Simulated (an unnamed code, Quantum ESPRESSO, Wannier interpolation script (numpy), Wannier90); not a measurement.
# W: Hall conductivities by two programs, part 2 of 2

Aim: run one cell of W through two programs and see how far the Hall conductivities agree.

unnamed code, and Quantum ESPRESSO with Wannier90; PBE, plane waves, spinors with spin–orbit coupling; Wannier interpolation.

So far. Step 4 (Berry-phase sums): On the meshes from coarse to fine the spin Hall component z:xy at 100 K reads -810, -814 and -812 (hbar/e) S/cm. The last step changes it by under 1 %, so at the Fermi energy the sum has settled for this model. Step 5 (SCF on spinors, Quantum ESPRESSO): The run, held to time reversal, converged; its Fermi energy lies at 22.66 eV on this program's zero.

### 9. Sums over the zone

Level of this step: Wannier interpolation of PBE plane-wave DFT on spinors with spin-orbit coupling, PseudoDojo norm-conserving fully relativistic potentials; rigid bands, intrinsic parts (Wannier interpolation script (numpy)).

The same sums are made on Wannier90's model.

A script takes Wannier90's subspace and gauge as they are, with no iterations of its own, and reads the exact spin matrices. Pairs of states closer than 0.02 eV are damped in the spin and orbital sums (the key broadening serves the optics alone). Meshes are rounded to multiples of the Wannier mesh, and the results are averaged over the point group, which imposes its zeros and equalities. 

File berry.in:

```
seed = w
model = wannier90
reduce_mesh = true
fermi_energy = 22.66284
temperature = 100
threads = 4
electrons = 6
meshes = 42 42 42  96 96 96  138 138 138
outer_window = 12.73 64.8
frozen_window = 12.73 25.66
broadening = 0.1
```

On the command line:

```console
$ python berry.py berry.in
```

The program printed:

```text
Wannier interpolation of Berry-phase quantities

 bands 38, functions 18, k-points 216 (6 6 6), neighbours 12
 states in the outer window: 30 to 36; frozen: 4 to 12
 subspace: Omega_I = 16.6948 A^2 [...]; least singular value of the projections 4.18e-02; [...]; share on the trial orbitals 0.9707
 total spread 28.5361 A^2
   n      centre (A)                     spread (A^2)
   1    0.0000    0.0000    0.0000     2.1018
   2    0.0000    0.0000    0.0000     2.1018
   3    0.0000    0.0000    0.0000     2.2661
   4    0.0000    0.0000    0.0000     2.2661
   5    0.0000    0.0000    0.0000     2.2662
   6    0.0000    0.0000    0.0000     2.2662
[...]
sums are averaged over 96 operations of the point group (48 with time reversal)
 Fermi level of the model for 6 electrons at 100 K: 22.5879 eV (-75 meV from the typed one)
 model ready after 4 s

 anomalous Hall conductivity at the Fermi level (S/cm)
   mesh            T = 0: yz          zx          xy    |  T: yz          zx          xy       seconds   points summed
   42   42   42          0.0         0.0         0.0  |         0.0         0.0         0.0       8.6     74088
   96   96   96          0.0         0.0         0.0  |         0.0         0.0         0.0       3.8     31320
  138  138  138          0.0         0.0         0.0  |         0.0         0.0         0.0       9.1     78624
 mesh 42 42 42: spin Hall z:xy x:yz y:zx    -807.9    -807.9    -807.9; orbital    4867.7    4867.7    4867.7; Nernst   0.000   0.000   0.000
 mesh 96 96 96: spin Hall z:xy x:yz y:zx    -812.0    -812.0    -812.0; orbital    4863.9    4863.9    4863.9; Nernst   0.000   0.000   0.000
 mesh 138 138 138: spin Hall z:xy x:yz y:zx    -809.5    -809.5    -809.5; orbital    4864.8    4864.8    4864.8; Nernst   0.000   0.000   0.000
 largest part removed by the averaging on the shifted mesh 42 42 42 (noise of model and mesh): ahc 0, shc 2, ohc 24

 at the Fermi level, T = 100 K: states below 6.000, density of states 0.365 /eV a cell
[...]
plasma energies xx yy zz (eV):    6.841    6.841    6.841
[...]
spin Hall conductivity ((hbar/e) S/cm); rows current, columns field
   x         0.0        0.0        0.0
             0.0        0.0     -809.5
             0.0      809.5        0.0
   y         0.0        0.0      809.5
             0.0        0.0        0.0
          -809.5        0.0        0.0
   z         0.0     -809.5        0.0
           809.5        0.0        0.0
             0.0        0.0        0.0
 orbital (atom-centred) Hall conductivity ((hbar/e) S/cm); rows current, columns field
   x         0.0        0.0        0.0
             0.0        0.0     4864.8
             0.0    -4864.8        0.0
   y         0.0        0.0    -4864.8
             0.0        0.0        0.0
          4864.8        0.0        0.0
   z         0.0     4864.8        0.0
         -4864.8        0.0        0.0
             0.0        0.0        0.0
[...]
done after 25 s
```

Wall time 25 s (4 threads of Arm Neoverse V2, shared host); peak memory 0.33 GiB.

Counting electrons on the dense mesh moves the Fermi energy by -75 meV from the typed one; the mesh and smearing of the self-consistent run and the miss of the model all enter. All sums of the script use the moved value.

The model follows the run's bands within 1.5 eV of the Fermi energy to 16 meV r.m.s. and 61 meV at worst, inside the 50 and 400 meV that were set as limits.

On the meshes from coarse to fine the spin Hall component z:xy at 100 K reads -808, -812 and -810 (hbar/e) S/cm. The last step changes it by under 1 %, so at the Fermi energy the sum has settled for this model.

### 10. The two chains compared

Potentials: PAW in the unnamed code, norm-conserving in Quantum ESPRESSO. Cutoffs 420 and 857.2 eV, self-consistent meshes 9×9×9 and 9×9×9, smearing 0.05 and 0.05 eV.

| quantity | unnamed code | Quantum ESPRESSO |
| --- | --- | --- |
| spin Hall conductivity ((hbar/e) S/cm) | -812 | -810 |
| miss along the path near the Fermi energy, r.m.s. (eV) | 0.01179 | 0.0158 |

The runs together, line z:xy. Spin Hall conductivity, z:xy against shift of the Fermi energy, zero at the neutral filling; values in (hbar/e) S/cm:

| shift of the Fermi energy (eV) | unnamed code | Quantum ESPRESSO |
| --- | --- | --- |
| -1.50 | -570 | -568 |
| -1.35 | -761 | -776 |
| -1.20 | -901 | -911 |
| -1.05 | -999 | -1010 |
| -0.95 | -1058 | -1069 |
| -0.80 | -1093 | -1103 |
| -0.65 | -1043 | -1051 |
| -0.50 | -992 | -998 |
| -0.35 | -939 | -943 |
| -0.20 | -885 | -886 |
| -0.05 | -830 | -829 |
| 0.00 | -812 | -810 |
| 0.05 | -795 | -793 |
| 0.20 | -741 | -738 |
| 0.35 | -654 | -650 |
| 0.50 | -568 | -565 |
| 0.65 | -498 | -497 |
| 0.80 | -442 | -441 |
| 0.95 | -400 | -401 |
| 1.05 | -375 | -376 |
| 1.20 | -345 | -349 |
| 1.35 | -319 | -325 |
| 1.50 | -290 | -295 |

### 11. By hand

The volume an atom is 15.85 Å³, and its cube root, d = 2.51 Å, serves as a length scale. One conductance quantum over that length gives (e²/h)/d = 3.874×10⁻⁵ S / 2.51×10⁻⁸ cm = 1543 S/cm. The computed -810 (ħ/e) × S/cm is -0.52 of that. For a sample with a resistivity of 50 μΩ cm (σ = 2×10⁴ S/cm, a value assumed for the example) the spin Hall angle, θ = (2e/ħ) σ_s/σ, would be 2 × -810/20000 = -8.1 %; authors who leave out the factor 2 quote half of that.

### 12. Results

```yaml
spin_hall_conductivity_dft: -812 (hbar/e) S/cm
spin_hall_conductivity_quantum_espresso: -810 (hbar/e) S/cm
```

In words: The spin Hall conductivities, -812 and -810, differ by 0.25 % of the larger. Along the transition series the intrinsic spin Hall conductivity tends to be negative up to about seven s and d electrons an atom and positive beyond, following the sign of L·S. This crystal has 6, and its sign follows the trend. Over the scan the two curves (z:xy) lie furthest apart at a shift of -1.45 eV (-653 against -669), which is 1.5 % of the larger curve's peak. Both models are summed by one script on like meshes, so this tests the states and the Wannier functions, not the sum. The spin operators differ too: projected for the unnamed code, exact for Quantum ESPRESSO. postw90, at 0 K, on coarse meshes and at the typed Fermi energy (+75 meV from the one used above), gives a spin Hall component z:xy of -710 on 30×30×30; sums at 0 K on such meshes scatter, so these are rough checks. The orbital Hall values in the logs, 4824 and 4865, use the same shells but different trial orbitals. Only the intrinsic part is computed; wherever there are carriers, scattering adds side-jump and skew parts of either sign.

[Logs and program files are shortened in this print: banners, set-up blocks, solver, clock and traceback lines can be left out without a mark of their own.]

[Logs are printed without paths, hosts, clocks, repeated set-up lines and the standing remarks that a program may print on its own settings, such as how far it seeks lower states.]

[Hosts, paths, dates, database ids (printed as entryN), source tags and the programs' standing remarks are cut or masked in the printed files.]

[Where a cell is said to come from a database of computed structures, the database is the Materials Project.]

[Lattice constants of own cells that a recipe calls measured were typed without a cited source.]

[This study's Quantum ESPRESSO runs used version 7.5.]
